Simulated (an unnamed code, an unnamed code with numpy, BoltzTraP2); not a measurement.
# Strain and the band edges of CsLuS2, part 2 of 2

Aim: how do the band edges of CsLuS2 move and split under small strains? The cell was relaxed beforehand at this level; its volume lies 3.5 % under that of the starting entry.

unnamed code; DFT PBEsol, scalar-relativistic, plane waves, PAW.

So far. Step 5 (Strained cell: uniform, -0.5 %): The pressure is 0.76 GPa.

### 8. Strained cell: along z, +0.5 % (continued)

From the run's Fermi level; bands 1 to 23 are filled. Levels at the listed points:

| k1 | k2 | k3 | band 21 (eV) | band 22 (eV) | band 23 (eV) | band 24 (eV) | band 25 (eV) | band 26 (eV) |
| --- | --- | --- | --- | --- | --- | --- | --- | --- |
| 0 | 0.5 | 0.5 | -2.537 | -1.74 | -1.657 | 0.9208 | 3.093 | 4.127 |
| 0.5 | 0 | 0.5 | -2.537 | -1.74 | -1.657 | 0.9208 | 3.093 | 4.127 |
| 0.5 | 0.5 | 0 | -2.537 | -1.74 | -1.657 | 0.9208 | 3.093 | 4.127 |
| 0 | 0 | 0 | -1.049 | -0.9208 | -0.9208 | 1.788 | 2.691 | 2.716 |

### 9. Strained cell: along z, -0.5 %

The same strain reversed: the difference of the two runs gives the linear term.

The cell differs from the one that the last finished run ended in (a 8.267 → 8.191 Å, b 8.267 → 8.191 Å, c 8.267 → 8.191 Å, α 27.6 → 27.9°, β 27.6 → 27.9°, γ 27.6 → 27.9°).

input.yaml

```yaml
crystal:
  lattice:
    - [1.9754043768, 1.1405002487, 7.8672525959]
    - [-1.9754043768, 1.1405002487, 7.8672525959]
    - [0.0, -2.2810004974, 7.8672525959]
  atoms:
    - { symbol: Cs, position: [1.0, 0.0, 0.0] }
    - { symbol: Lu, position: [0.5, 0.5, 0.5] }
    - { symbol: S, position: [0.7729947329, 0.7729947329, 0.7729947329] }
    - { symbol: S, position: [0.2270052671, 0.2270052671, 0.2270052671] }
kpoints:
  mp_grid: { grid: [6, 6, 6] }
hamiltonian:
  xc: pbesol
scf:
  occupations: { method: gaussian, width: 0.01 }
  n_extra_bands: 8
output:
  forces: true
  stress: true
  eigenvalues: true
  eigenstates:
    kpoints: [[0.0, 0.5, 0.5], [0.5, 0.0, 0.5], [0.5, 0.5, 0.0], [0.0, 0.0, 0.0]]
  write_potential: true
  volumetric_format: npy
relax:
  adjacent_minimum: "off"
  f_tol: 0.002
  max_steps: 30
```

Started as:

```bash
dft run input.yaml --threads 2 --pin off --max-ram 5120MiB --backend cpu --events-out ev --progress --plain --runs-dir out
```

Numbers of over 12 decimals in the logs are rounded to 6 here.

The log of the run:

```text
[...]
Crystal: 4 atoms, lattice volume = 106.347 Å³
Basis set: ecut = 420 eV, 2091 PW (Γ), FFT grids on a1−a2, a2, −a2+a3, exchange–correlation on 54×120×54 points (8 copies of the dense FFT grid, shifted against one another)
Bands: 31, of which v1, the nominal top of the filled ones, is band 23 counted from 1 (22 counted from 0)
Symmetry: 12 space group operations
[...]
--- Relaxed structure (3 steps of the walk, 2 accepted, 0 SCFs on fresh bases) ---
  F+E_penalty+E_count = -21974.44620347 eV   max|allowed force component| = 6.073e-5 eV/Å
  atoms:
    - { symbol: Cs, position: [1.000000, -1.1102230246251565e-16, 5.551115123125783e-17] }
    - { symbol: Lu, position: [0.5, 0.5, 0.5] }
    - { symbol: S, position: [0.772886, 0.772886, 0.772886] }
    - { symbol: S, position: [0.227114, 0.227114, 0.227114] }
[key lines of the parts left out:]
SCF converged after 5 iterations
Free energy (F): -21974.446203 eV
Fermi energy:    8.874782 eV
P = ⅓ Tr σ = 0.2750 GPa (2.750 kbar)
```

It took 6.6 s on 2 threads of Intel Xeon 6975P-C (Granite Rapids), shared host; peak memory 0.52 GiB.

From the run's Fermi level; bands 1 to 23 are filled. Levels at the listed points:

| k1 | k2 | k3 | band 21 (eV) | band 22 (eV) | band 23 (eV) | band 24 (eV) | band 25 (eV) | band 26 (eV) |
| --- | --- | --- | --- | --- | --- | --- | --- | --- |
| 0 | 0.5 | 0.5 | -2.555 | -1.745 | -1.622 | 0.9236 | 3.178 | 4.169 |
| 0.5 | 0 | 0.5 | -2.555 | -1.745 | -1.622 | 0.9236 | 3.178 | 4.169 |
| 0.5 | 0.5 | 0 | -2.555 | -1.745 | -1.622 | 0.9236 | 3.178 | 4.169 |
| 0 | 0 | 0 | -1.006 | -0.9236 | -0.9236 | 1.883 | 2.702 | 2.706 |

### 10. Deformation potentials

Levels of different cells share no zero. Differences between bands need none; single edges are taken against a deep semicore band.

This step: DFT PBEsol, scalar-relativistic, plane waves, PAW (unnamed code with numpy post-processing).

This step gave:

```yaml
modulus_for_uniform_scaling_voigt: 47.8 GPa
conduction_volume_potential: 4.651 eV, from the deepest semicore band
valence_volume_potential: 2.04 eV, from the deepest semicore band
longitudinal_constants: 88.2, 88.2, 100.8 GPa, along x, y and z of the run's Cartesian frame, ions relaxed
effective_acoustic_potentials: 4.48, 2.68 eV, electrons and holes, as the scattering model takes them: the volume part, with a shear part where a uniaxial potential or b and d were obtained; below cubic symmetry the r.m.s. over the strain directions that were run, each counted once
bulk_modulus: 47.5 GPa
volume_deformation_potential_of_the_gap: 2.611 eV, dE_gap/dlnV
pressure_coefficient_of_the_gap: -60.2 meV/GPa
```

Central differences at +-0.005; hydro per unit volume strain; mean over a degenerate set; potential at the nuclei: smooth potential under a Gaussian of 0.2 Å, mean over atoms; neither reference gives absolute potentials. Deformation, by row:

| strain | band | point | kx (Å⁻¹) | ky (Å⁻¹) | kz (Å⁻¹) | dE/d(strain), from the electrostatic potential at the nuclei (eV) | the same from the deepest semicore band (eV) | lowest branch less the mean (eV) | highest branch less the mean (eV) |
| --- | --- | --- | --- | --- | --- | --- | --- | --- | --- |
| hydro | conduction | F | 0.795 | 0.459 | -0.265 | - | 4.651 | - | - |
| hydro | valence | Γ | 0 | 0 | 0 | - | 2.04 | 0 | 0 |
| xx | conduction | F | 0.795 | 0.459 | -0.265 | - | 6.56 | - | - |
| xx | conduction | F | 0 | -0.918 | -0.265 | - | 4.674 | - | - |
| xx | valence | Γ | 0 | 0 | 0 | - | 1.743 | -2.119 | 2.119 |
| zz | conduction | F | 0.795 | 0.459 | -0.265 | - | 2.057 | - | - |
| zz | valence | Γ | 0 | 0 | 0 | - | 2.61 | 0 | 0 |

One per cent more volume, by uniform scaling, moves the gap of 1.85 eV by +26 meV.

### 11. Summary of results

| Quantity | Value |
| --- | --- |
| modulus for uniform scaling (Voigt) | 47.8 GPa |
| conduction volume potential | 4.651 eV, from the deepest semicore band |
| valence volume potential | 2.04 eV, from the deepest semicore band |
| longitudinal constants | 88.2, 88.2, 100.8 GPa, along x, y and z of the run's Cartesian frame, ions relaxed |
| effective acoustic potentials | 4.48, 2.68 eV, electrons and holes, as the scattering model takes them: the volume part, with a shear part where a uniaxial potential or b and d were obtained; below cubic symmetry the r.m.s. over the strain directions that were run, each counted once |
| bulk modulus | 47.5 GPa |
| volume deformation potential of the gap | 2.611 eV, dE_gap/dlnV |
| pressure coefficient of the gap | -60.2 meV/GPa |

What this shows: The gap changes by 2.61 eV per unit of uniform volume strain, and by -60 meV per GPa of hydrostatic pressure. Uniform shrinking of the cell narrows the gap. Pressure strains the axes unevenly, so the pressure coefficient follows from the strain along each axis and is not the volume potential over the bulk modulus. Differences between bands need no reference. Shifts of a single edge depend on the reference, and the one used here is not absolute. Spin–orbit coupling is left out, which can shift and split bands of the heavier elements. Below cubic symmetry pressure strains the axes unequally, so the pressure coefficient is built from the potentials along the axes and differs from −a/B.

[Launcher and loader lines and one remark on files are left out of these logs.]

[Logs are printed without paths, hosts, clocks, repeated set-up lines and the standing remarks that a program may print on its own settings, such as how far it seeks lower states.]

[Hosts, paths, dates, database ids (printed as entryN), source tags and the programs' standing remarks are cut or masked in the printed files.]
